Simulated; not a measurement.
# Magnetic state of NaFeO2 from several starts, part 2 of 2

Wanted: the moments of NaFeO2 and the energy of each order that was tried.

Plane-wave spin-polarised DFT; first run at LDA with U = 4.5 eV on Fe d; each input names its own settings.

So far, largest site moment (μB): step 2 (run 1 (ferro ++)) 3.88; step 3 (order 2, typed as antiferro q=(0,1/2,0) +−−+) 3.84; step 4 (start 3: antiferro +−) 3.88.

In doubt: couplings from runs with rigid moments are approximate, which bears on exchange couplings and what follows from them.

### 5. Run 4 (antiferro q=(0,0,1/2) +−+−)

Level of this step: LDA with U = 4.5 eV on Fe d; plane-wave spin-polarised DFT, collinear, default PAW files, self-consistent single point.

The shells start from the occupation matrices of the lowest run so far, in the hope that the orders share one orbital state.

This order needs a doubled cell of 16 atoms.

Contents of input.yaml:

```yaml
crystal:
  lattice:
    - [2.957779732, 0.0, 0.0]
    - [-1.478889866, 2.5615123868, 0.0]
    - [0.0, 0.0, 21.36544]
  atoms:
    - { symbol: Na, position: [0.33333333, 0.66666667, 0.375] }
    - { symbol: Na, position: [0.33333333, 0.66666667, 0.875] }
    - { symbol: Na, position: [0.66666667, 0.33333333, 0.125] }
    - { symbol: Na, position: [0.66666667, 0.33333333, 0.625] }
    - { symbol: Fe, position: [0.0, 0.0, 0.0], spin: 4.0 }
    - { symbol: Fe, position: [0.0, 0.0, 0.5], spin: -4.0 }
    - { symbol: Fe, position: [0.0, 0.0, 0.25], spin: 4.0 }
    - { symbol: Fe, position: [0.0, 0.0, 0.75], spin: -4.0 }
    - { symbol: O, position: [0.66666667, 0.33333333, 0.4520005] }
    - { symbol: O, position: [0.66666667, 0.33333333, 0.9520005] }
    - { symbol: O, position: [0.33333333, 0.66666667, 0.0479995] }
    - { symbol: O, position: [0.33333333, 0.66666667, 0.5479995] }
    - { symbol: O, position: [0.33333333, 0.66666667, 0.2020005] }
    - { symbol: O, position: [0.33333333, 0.66666667, 0.7020005] }
    - { symbol: O, position: [0.66666667, 0.33333333, 0.2979995] }
    - { symbol: O, position: [0.66666667, 0.33333333, 0.7979995] }
magnetization:
  spin_polarized: true
kpoints:
  mp_grid: { grid: [12, 12, 2] }
hamiltonian:
  xc: lda
  hubbard:
    occupation_matrices:
      a2_more:
        matrix:
          - [0.9978, 0.0, 0.0005, 0.0003, 0.0]
          - [0.0, 0.992, 0.0, 0.0, -0.0027]
          - [0.0005, 0.0, 0.9948, -0.0019, 0.0]
          - [0.0003, 0.0, -0.0019, 0.9969, 0.0]
          - [0.0, -0.0027, 0.0, 0.0, 0.9968]
      a2_less:
        matrix:
          - [0.1138, 0.0, -0.0065, 0.0069, 0.0]
          - [0.0, 0.2591, 0.0, 0.0, 0.1028]
          - [-0.0065, 0.0, 0.2345, 0.1055, 0.0]
          - [0.0069, 0.0, 0.1055, 0.1857, 0.0]
          - [0.0, 0.1028, 0.0, 0.0, 0.199]
      a3_more:
        matrix:
          - [0.9978, 0.0, -0.0005, 0.0003, 0.0]
          - [0.0, 0.992, 0.0, 0.0, 0.0027]
          - [-0.0005, 0.0, 0.9948, 0.0019, 0.0]
          - [0.0003, 0.0, 0.0019, 0.9969, 0.0]
          - [0.0, 0.0027, 0.0, 0.0, 0.9968]
      a3_less:
        matrix:
          - [0.1138, 0.0, 0.0065, 0.0069, 0.0]
          - [0.0, 0.2591, 0.0, 0.0, -0.1028]
          - [0.0065, 0.0, 0.2345, -0.1055, 0.0]
          - [0.0069, 0.0, -0.1055, 0.1857, 0.0]
          - [0.0, -0.1028, 0.0, 0.0, 0.199]
    sites:
      - { site: 4, l: d, u_eff: 4.5, starting_ns: [{ spin: up, occupation_matrix: a2_more }, { spin: down, occupation_matrix: a2_less }] }
      - { site: 5, l: d, u_eff: 4.5, starting_ns: [{ spin: up, occupation_matrix: a2_less }, { spin: down, occupation_matrix: a2_more }] }
      - { site: 6, l: d, u_eff: 4.5, starting_ns: [{ spin: up, occupation_matrix: a3_more }, { spin: down, occupation_matrix: a3_less }] }
      - { site: 7, l: d, u_eff: 4.5, starting_ns: [{ spin: up, occupation_matrix: a3_less }, { spin: down, occupation_matrix: a3_more }] }
    projectors: ortho-atomic
scf:
  occupations: { method: fermi_dirac, width: 0.1 }
  lower_state_search: "off"
checkpoint:
  write: ground.run
  compress: false
  write_wavefunctions: false
  write_every: 100000
```

Started as:

```sh
$ dft run input.yaml --threads 4 --pin off --max-ram 8192MiB --backend cpu --events-out ev --progress --plain --runs-dir out
```

Numbers of over 12 decimals in the logs are rounded to 6 here.

Log:

```text
[...]
Crystal: 16 atoms, lattice volume = 161.873 Å³
Basis set: ecut = 420 eV, 3107 PW (Γ)
Bands: 99, of which v1, the nominal top of the filled ones, is band 74 counted from 1 (73 counted from 0)
Symmetry: 4 space group operations
k-points: 86 of 288 (time reversal used)
[...]
Starting moments: Σ|m| = 16 μB on 4 of 16 sites
[...]
Free energy (F): -27981.732134 eV
[...]
Internal energy: -27981.729652 eV  (E = F + TS)
E sigma→0 (E₀):  -27981.730893 eV
Entropy (-TS):   -0.002482 eV (-0.155 meV/atom)
Fermi energy:    10.317348 eV
[...]
--- Specified on-site occupations, and those of the state reported ---
  electrons in the specified blocks: 23.8816 specified, 23.8059 found
[...]
Occupation matrices written to <dir>
[key lines of the parts left out:]
SCF converged after 14 iterations
Magnetization: 0.0000 μB (74.0000 up, 74.0000 down)
```

It took 74 s on 4 threads of Arm Neoverse V1, shared host; peak memory 2 GiB.

The run ends antiferromagnetic, with moments up to 3.88 μB, 0.427 meV an atom below the first run in free energy.

### 6. Run 5 (antiferro q=(0,1/2,1/2) +−+−)

The shells start from the occupation matrices of the lowest run so far, in the hope that the orders share one orbital state.

This order needs a doubled cell of 16 atoms.

This run holds the same structure in another cell (b 2.958 → 5.916 Å, c 21.365 → 11.085 Å, α 90.0 → 74.5°, β 90.0 → 97.7°).

input.yaml, the sections that differ from step 5:

```yaml
crystal:
  lattice:
    - [2.957779732, 0.0, 0.0]
    - [-2.957779732, 5.1230247736, 0.0]
    - [-1.478889866, 2.5615123868, 10.68272]
  atoms:
    - { symbol: Na, position: [0.33333333, 0.958333335, 0.75] }
    - { symbol: Na, position: [0.33333333, 0.458333335, 0.75] }
    - { symbol: Na, position: [0.66666667, 0.041666665, 0.25] }
    - { symbol: Na, position: [0.66666667, 0.541666665, 0.25] }
    - { symbol: Fe, position: [0.0, 0.0, 0.0], spin: 4.0 }
    - { symbol: Fe, position: [0.0, 0.5, 0.0], spin: -4.0 }
    - { symbol: Fe, position: [0.0, 0.75, 0.5], spin: 4.0 }
    - { symbol: Fe, position: [0.0, 0.25, 0.5], spin: -4.0 }
    - { symbol: O, position: [0.66666667, 0.714666165, 0.904001] }
    - { symbol: O, position: [0.66666667, 0.214666165, 0.904001] }
    - { symbol: O, position: [0.33333333, 0.285333835, 0.095999] }
    - { symbol: O, position: [0.33333333, 0.785333835, 0.095999] }
    - { symbol: O, position: [0.33333333, 0.131332835, 0.404001] }
    - { symbol: O, position: [0.33333333, 0.631332835, 0.404001] }
    - { symbol: O, position: [0.66666667, 0.868667165, 0.595999] }
    - { symbol: O, position: [0.66666667, 0.368667165, 0.595999] }
kpoints:
  mp_grid: { grid: [12, 12, 12] }
# magnetization, hamiltonian, scf, checkpoint: as in step 5
```

Log:

```text
[...]
Crystal: 16 atoms, lattice volume = 161.873 Å³
Basis set: ecut = 420 eV, 3127 PW (Γ)
Bands: 99, of which v1, the nominal top of the filled ones, is band 74 counted from 1 (73 counted from 0)
Symmetry: 4 space group operations
[...]
k-points: 280 of 1728 (time reversal used)
[...]
Starting moments: Σ|m| = 16 μB on 4 of 16 sites
[...]
Free energy (F): -27981.900647 eV
[...]
Internal energy: -27981.899924 eV  (E = F + TS)
E sigma→0 (E₀):  -27981.900286 eV
Entropy (-TS):   -0.000723 eV (-0.045 meV/atom)
Fermi energy:    10.384169 eV
[...]
--- Specified on-site occupations, and those of the state reported ---
  electrons in the specified blocks: 23.8816 specified, 23.8846 found
[...]
Occupation matrices written to <dir>
[key lines of the parts left out:]
SCF converged after 15 iterations
Magnetization: 0.0000 μB (74.0000 up, 74.0000 down)
```

It took 3.9 min on 4 threads; peak memory 5.4 GiB; 15 min of CPU time.

The run ends antiferromagnetic, with moments up to 3.84 μB, 11.0 meV an atom below the first run in free energy.

### 7. Run 6 (ferro ++)

An open shell under U can end in several orbital states, so this order is run again from the occupation matrices of the lowest run so far.

Contents of input.yaml:

```yaml
crystal:
  lattice:
    - [2.957779732, 0.0, 0.0]
    - [-1.478889866, 2.5615123868, 0.0]
    - [0.0, 0.0, 10.68272]
  atoms:
    - { symbol: Na, position: [0.33333333, 0.66666667, 0.75] }
    - { symbol: Na, position: [0.66666667, 0.33333333, 0.25] }
    - { symbol: Fe, position: [0.0, 0.0, 0.0], spin: 4.0 }
    - { symbol: Fe, position: [0.0, 0.0, 0.5], spin: 4.0 }
    - { symbol: O, position: [0.66666667, 0.33333333, 0.904001] }
    - { symbol: O, position: [0.33333333, 0.66666667, 0.095999] }
    - { symbol: O, position: [0.33333333, 0.66666667, 0.404001] }
    - { symbol: O, position: [0.66666667, 0.33333333, 0.595999] }
magnetization:
  spin_polarized: true
kpoints:
  mp_grid: { grid: [12, 12, 4] }
hamiltonian:
  xc: lda
  hubbard:
    occupation_matrices:
      a2_more:
        matrix:
          - [0.9978, 0.0, 0.0005, 0.0003, 0.0]
          - [0.0, 0.992, 0.0, 0.0, -0.0027]
          - [0.0005, 0.0, 0.9948, -0.0019, 0.0]
          - [0.0003, 0.0, -0.0019, 0.9969, 0.0]
          - [0.0, -0.0027, 0.0, 0.0, 0.9968]
      a2_less:
        matrix:
          - [0.1138, 0.0, -0.0065, 0.0069, 0.0]
          - [0.0, 0.2591, 0.0, 0.0, 0.1028]
          - [-0.0065, 0.0, 0.2345, 0.1055, 0.0]
          - [0.0069, 0.0, 0.1055, 0.1857, 0.0]
          - [0.0, 0.1028, 0.0, 0.0, 0.199]
      a3_more:
        matrix:
          - [0.9978, 0.0, -0.0005, 0.0003, 0.0]
          - [0.0, 0.992, 0.0, 0.0, 0.0027]
          - [-0.0005, 0.0, 0.9948, 0.0019, 0.0]
          - [0.0003, 0.0, 0.0019, 0.9969, 0.0]
          - [0.0, 0.0027, 0.0, 0.0, 0.9968]
      a3_less:
        matrix:
          - [0.1138, 0.0, 0.0065, 0.0069, 0.0]
          - [0.0, 0.2591, 0.0, 0.0, -0.1028]
          - [0.0065, 0.0, 0.2345, -0.1055, 0.0]
          - [0.0069, 0.0, -0.1055, 0.1857, 0.0]
          - [0.0, -0.1028, 0.0, 0.0, 0.199]
    sites:
      - { site: 2, l: d, u_eff: 4.5, starting_ns: [{ spin: up, occupation_matrix: a2_more }, { spin: down, occupation_matrix: a2_less }] }
      - { site: 3, l: d, u_eff: 4.5, starting_ns: [{ spin: up, occupation_matrix: a3_more }, { spin: down, occupation_matrix: a3_less }] }
    projectors: ortho-atomic
scf:
  occupations: { method: fermi_dirac, width: 0.1 }
  lower_state_search: "off"
checkpoint:
  write: ground.run
  compress: false
  write_wavefunctions: false
  write_every: 100000
```

Log:

```text
[...]
Crystal: 8 atoms, lattice volume = 80.936 Å³
Basis set: ecut = 420 eV, 1559 PW (Γ)
Bands: 50, of which v1, the nominal top of the filled ones, is band 37 counted from 1 (36 counted from 0)
Symmetry: 8 space group operations
k-points: 129 of 576
[...]
Starting moments: Σ|m| = 8 μB on 2 of 8 sites
[...]
Free energy (F): -13990.862654 eV
[...]
Internal energy: -13990.861392 eV  (E = F + TS)
E sigma→0 (E₀):  -13990.862023 eV
Entropy (-TS):   -0.001261 eV (-0.158 meV/atom)
Fermi energy:    10.316121 eV
[...]
--- Specified on-site occupations, and those of the state reported ---
  electrons in the specified blocks: 11.9408 specified, 11.9020 found
[...]
Occupation matrices written to <dir>
[key lines of the parts left out:]
SCF converged after 14 iterations
Magnetization: 9.9984 μB (41.9992 up, 32.0008 down)
```

Wall time 30 s (4 threads); peak memory 1 GiB; 1.8 min of CPU time.

The run ends ferromagnetic, with moments up to 3.88 μB.

It ends on the same state as the earlier run of this order.

### 8. The states side by side

Lowest of the starts tried; no proof of the ground state. Ranking, by row:

```
                 typed order        final state  order kept  energy over the lowest (meV an atom)  energy (meV a magnetic atom)  largest moment (μB)  net moment (μB a cell)  atoms
  antiferro q=(0,1/2,0) +--+  antiferromagnetic         yes                                     0                             0                3.839                       0     16
antiferro q=(0,1/2,1/2) +-+-  antiferromagnetic         yes                                 0.146                         0.585                3.839                       0     16
                antiferro +-  antiferromagnetic         yes                                 10.25                         41.01                3.879                       0      8
  antiferro q=(0,0,1/2) +-+-  antiferromagnetic         yes                                 10.68                         42.71                 3.88                       0     16
                    ferro ++      ferromagnetic         yes                                 11.11                         44.42                 3.88                   9.998      8
```

### 9. Against a Heisenberg model

Couplings from a run on the lowest state (rigid moments), the nearest shells, then any above a tenth of the largest J:

```
 pair  distance (Å)  mean J (meV)  range within the shell (meV)
Fe–Fe          2.96         -13.2                           1.4
Fe–Fe          5.12        -0.643                         0.078
Fe–Fe          5.34        -0.508                             0
Fe–Fe          5.92         -1.23                         0.040
Fe–Fe          6.11        -0.115                             0
Fe–Fe          7.40      -0.00589                             0
Fe–Fe          7.83       0.00997                        0.0063
Fe–Fe          7.97       -0.0143                             0
```

With E = −Σ J e·e over ordered pairs, summed pair by pair out to 9.47 Å, the orders cost (meV a magnetic atom):

```
                 typed order  self-consistent  from the couplings
  antiferro q=(0,1/2,0) +--+              0.0                 0.0
antiferro q=(0,1/2,1/2) +-+-              0.6                 0.7
                antiferro +-             41.0               105.0
  antiferro q=(0,0,1/2) +-+-             42.7               107.6
                    ferro ++             44.4               110.3
```

### 10. Results

| Quantity | Value |
| --- | --- |
| lowest state found | antiferromagnetic (typed antiferro q=(0,1/2,0) +−−+) |
| largest site moment in that state | 3.84 μB |
| net moment a cell in that state | 0 μB |
| next state | antiferromagnetic, 0.585 meV a magnetic atom higher |

In words: Of the runs that finished, the antiferromagnetic state from the start «antiferro q=(0,1/2,0) +−−+» lies lowest, with moments up to 3.84 μB, 0.59 meV a magnetic atom below the next, another antiferromagnetic state. The two lowest states lie so close that the mesh, the functional or spin–orbit coupling could swap them. The moments on Fe change by no more than 2 % between the orders, so they keep their size. A coupling run on the lowest state with moments reads a negative rotation (-86 meV a cell at q = (0.36, -0.43, 0.00) of its cell, a point of a coarse mesh), so another order, collinear or not, may lie lower; for orders in the ranking the self-consistent energies outweigh this reading. The couplings rank the orders as the self-consistent runs do, but miss their sizes by more than the largest.

Caveats: The k meshes of the cells are not all equivalent, which blurs small differences. Only 5 distinct collinear end states were compared; further patterns, canted and longer-period orders are not in the ranking. The cell is a computed entry of a database, at its computed volume; whether it is the phase that this substance takes at low temperature was not checked, so the results belong to this structure alone. The program's own search for lower states was off in the run that this rests on.

[Logs and program files are shortened in this print: banners, set-up blocks, solver, clock and traceback lines can be left out without a mark of their own.]

[Logs are printed without paths, hosts, clocks, repeated set-up lines and the standing remarks that a program may print on its own settings, such as how far it seeks lower states.]

[Hosts, paths, dates, database ids (printed as entryN), source tags and the programs' standing remarks are cut or masked in the printed files.]

[Where a cell is said to come from a database of computed structures, the database is the Materials Project.]
